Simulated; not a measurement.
# EuGa4: which magnetic order is lowest, part 2 of 2

Aim: find out whether EuGa4 carries moments, and which collinear order costs least.

Plane-wave spin-polarised DFT; first run at PBEsol with U = 6 eV on Eu f; each input names its own settings.

So far, largest site moment (μB): step 2 (start 1: ferro +) 6.95; step 3 (order 2, typed as antiferro q=(0,0,1/2) +−) 6.95.

The database entry behind the starting cell differs from later determinations by our own check (about 0.5 % long), so it need not match the best structure at ambient conditions.

In doubt: couplings from runs with rigid moments are approximate, which bears on exchange couplings and what follows from them.

## Step 4: Order 3, typed as antiferro q=(0,1/2,0) +−

Level of this step: PBEsol with U = 6 eV on Eu f; plane-wave spin-polarised DFT, collinear, default PAW files, self-consistent single point.

A self-consistent run from these starting moments shows which magnetic state they lead to.

This order needs a doubled cell of 10 atoms.

This run holds the same structure in another cell (b 6.205 → 12.409 Å, c 12.409 → 6.205 Å).

Contents of input.yaml:

```yaml
crystal:
  lattice:
    - [-2.21, 2.21, 5.36]
    - [4.42, -4.42, 10.72]
    - [2.21, 2.21, -5.36]
  atoms:
    - { symbol: Eu, position: [0.0, 0.0, 0.0], spin: 7.0 }
    - { symbol: Eu, position: [0.0, 0.5, 0.0], spin: -7.0 }
    - { symbol: Ga, position: [0.75, 0.125, 0.5] }
    - { symbol: Ga, position: [0.75, 0.625, 0.5] }
    - { symbol: Ga, position: [0.25, 0.375, 0.5] }
    - { symbol: Ga, position: [0.25, 0.875, 0.5] }
    - { symbol: Ga, position: [0.38, 0.19, 0.0] }
    - { symbol: Ga, position: [0.38, 0.69, 0.0] }
    - { symbol: Ga, position: [0.62, 0.31, 0.0] }
    - { symbol: Ga, position: [0.62, 0.81, 0.0] }
magnetization:
  spin_polarized: true
kpoints:
  mp_grid: { grid: [12, 6, 12] }
hamiltonian:
  xc: pbesol
  hubbard:
    sites: [{ species: Eu, l: f, u_eff: 6.0 }]
    projectors: ortho-atomic
scf:
  occupations: { method: fermi_dirac, width: 0.1 }
  lower_state_search: "off"
checkpoint:
  write: ground.run
  compress: false
  write_wavefunctions: false
  write_every: 100000
```

Started as:

```console
$ dft run input.yaml --threads 4 --pin off --max-ram 8192MiB --backend cpu --events-out ev --progress --plain --runs-dir out
```

Numbers of over 12 decimals in the logs are rounded to 6 here.

The log of the run:

```text
[...]
Crystal: 10 atoms, lattice volume = 209.430 Å³
Basis set: ecut = 420 eV, 4117 PW (Γ)
Bands: 92, of which v1, the nominal top of the filled ones, is band 69 counted from 1 (68 counted from 0)
Symmetry: 4 space group operations
[...]
k-points: 242 of 864
[...]
Starting moments: Σ|m| = 14 μB on 2 of 10 sites
[...]
Free energy (F): -47278.508150 eV
[...]
Internal energy: -47278.421379 eV  (E = F + TS)
E sigma→0 (E₀):  -47278.464765 eV
Entropy (-TS):   -0.086772 eV (-8.677 meV/atom)
Fermi energy:    10.698833 eV
[...]
Occupation matrices written to <dir>
[key lines of the parts left out:]
SCF converged after 17 iterations
Magnetization: 0.0000 μB (69.0000 up, 69.0000 down)
```

The job ended after 76 s (4 threads of Intel Xeon 6975P-C (Granite Rapids), shared host; peak memory 6.4 GiB; 5 min of CPU time).

Site moment by atom:

```csv
atom,site moment (μB)
Eu1,6.95
Eu2,-6.95
Ga3,0.00
Ga4,0.00
Ga5,0.00
Ga6,0.00
Ga7,0.00
Ga8,0.00
Ga9,0.00
Ga10,0.00
```

The run ends antiferromagnetic, with moments up to 6.95 μB, 0.0637 meV an atom below the first run in free energy.

## Step 5: Run 4 (antiferro q=(1/2,1/2,1/2) +−)

The cell is doubled to 10 atoms to hold this order.

This run holds the same structure in another cell (a 6.205 → 12.409 Å, b 12.409 → 10.720 Å, c 6.205 → 4.420 Å, α 138.3 → 90.0°, β 138.3 → 69.1°, γ 60.5 → 30.2°).

input.yaml, the sections that differ from step 4:

```yaml
crystal:
  lattice:
    - [-4.42, 4.42, 10.72]
    - [0.0, 0.0, 10.72]
    - [0.0, 4.42, 0.0]
  atoms:
    - { symbol: Eu, position: [0.0, 0.0, 0.0], spin: 7.0 }
    - { symbol: Eu, position: [0.5, 0.0, 0.0], spin: -7.0 }
    - { symbol: Ga, position: [0.0, 0.25, 0.5] }
    - { symbol: Ga, position: [0.5, 0.25, 0.5] }
    - { symbol: Ga, position: [0.5, 0.75, 0.5] }
    - { symbol: Ga, position: [0.0, 0.75, 0.5] }
    - { symbol: Ga, position: [0.0, 0.38, 0.0] }
    - { symbol: Ga, position: [0.5, 0.38, 0.0] }
    - { symbol: Ga, position: [0.0, 0.62, 0.0] }
    - { symbol: Ga, position: [0.5, 0.62, 0.0] }
kpoints:
  mp_grid: { grid: [6, 12, 12] }
# magnetization, hamiltonian, scf, checkpoint: as in step 4
```

The log of the run:

```text
[...]
Free energy (F): -47278.513876 eV
[...]
Internal energy: -47278.427001 eV  (E = F + TS)
E sigma→0 (E₀):  -47278.470438 eV
Entropy (-TS):   -0.086875 eV (-8.688 meV/atom)
Fermi energy:    10.698507 eV
[...]
Occupation matrices written to <dir>
[key lines of the parts left out:]
SCF converged after 13 iterations
Magnetization: 0.0000 μB (69.0000 up, 69.0000 down)
```

The job ended after 25 s (4 threads; peak memory 3.1 GiB; 98 s of CPU time).

The run ends antiferromagnetic, with moments up to 6.96 μB, 0.636 meV an atom below the first run in free energy.

## Step 6: Energies of the orders

Lowest of the starts tried; no proof of the ground state. Ranking, by row:

```csv
typed order,final state,order kept,energy over the lowest (meV an atom),energy (meV a magnetic atom),largest moment (μB),net moment (μB a cell),atoms
"antiferro q=(1/2,1/2,1/2) +-",antiferromagnetic,yes,0,0,6.96,0,10
"antiferro q=(0,1/2,0) +-",antiferromagnetic,yes,0.573,2.863,6.955,0,10
ferro +,ferromagnetic,yes,0.636,3.181,6.949,7.024,5
"antiferro q=(0,0,1/2) +-",antiferromagnetic,yes,0.692,3.462,6.954,0,10
```

## Step 7: Check by the couplings

Couplings from a run on the lowest state (rigid moments), for some of the shells:

```csv
pair,distance (Å),mean J (meV),range within the shell (meV)
Eu–Eu,4.42,0.216,0
Eu–Eu,6.20,0.0105,0
Eu–Eu,6.25,0.0193,0
Eu–Eu,8.81,-0.0377,0
Eu–Eu,8.84,-8.7e-4,0
Eu–Eu,9.88,0.00703,0
Eu–Eu,10.72,0.0193,0
```

With E = −Σ J e·e over ordered pairs, summed pair by pair out to 10.80 Å, the orders cost (meV a magnetic atom):

```csv
typed order,self-consistent,from the couplings
"antiferro q=(1/2,1/2,1/2) +-",0.0,0.0
"antiferro q=(0,1/2,0) +-",2.9,2.2
ferro +,3.2,2.1
"antiferro q=(0,0,1/2) +-",3.5,2.9
```

## Step 8: Outcome

- lowest state found: antiferromagnetic (typed antiferro q=(1/2,1/2,1/2) +−)
- largest site moment in that state: 6.96 μB
- net moment a cell in that state: 0 μB
- next state: antiferromagnetic, 2.86 meV a magnetic atom higher

In words: Of the runs that finished, the antiferromagnetic state from the start «antiferro q=(1/2,1/2,1/2) +−» lies lowest, with moments up to 6.96 μB, 2.9 meV a magnetic atom below the next, another antiferromagnetic state. The moments on Eu change by no more than 1 % between the orders, so they keep their size. The couplings rank the orders otherwise than the self-consistent runs; why was not tested.

**Limits.** Only free energies at a smearing of 0.1 eV are compared; with states at the Fermi level the differences shift at zero width. Only the starts of this study were tried, which is no proof of the ground state: further patterns and wavevectors are not in the ranking. Computed site moments are spin alone, inside a sphere; measured ones hold the orbital part as well. The cell is a database entry; whether it is the phase that this substance takes at low temperature was not checked, so the results belong to this structure alone. The program's own search for lower states was off in the run that this rests on. The 4f shell is half filled, so it carries no orbital moment to first order.

Calculation against experiment:

```
        quantity  measured  PBEsol with U = 6 eV on Eu f
moment (Eu) (μB)       6.4                 6.96 (+8.7 %)
```

Measured values from arxiv:1607.02239 (2016).

How well it matches: The moment is off by +8.7 %. No cell relaxation is part of this session.

[Logs and program files are shortened in this print: banners, set-up blocks, solver, clock and traceback lines can be left out without a mark of their own.]

[Logs are printed without paths, hosts, clocks, repeated set-up lines and the standing remarks that a program may print on its own settings, such as how far it seeks lower states.]

[Hosts, paths, dates, database ids (printed as entryN), source tags and the programs' standing remarks are cut or masked in the printed files.]

[Where a cell is said to come from a database of computed structures, the database is the Materials Project.]
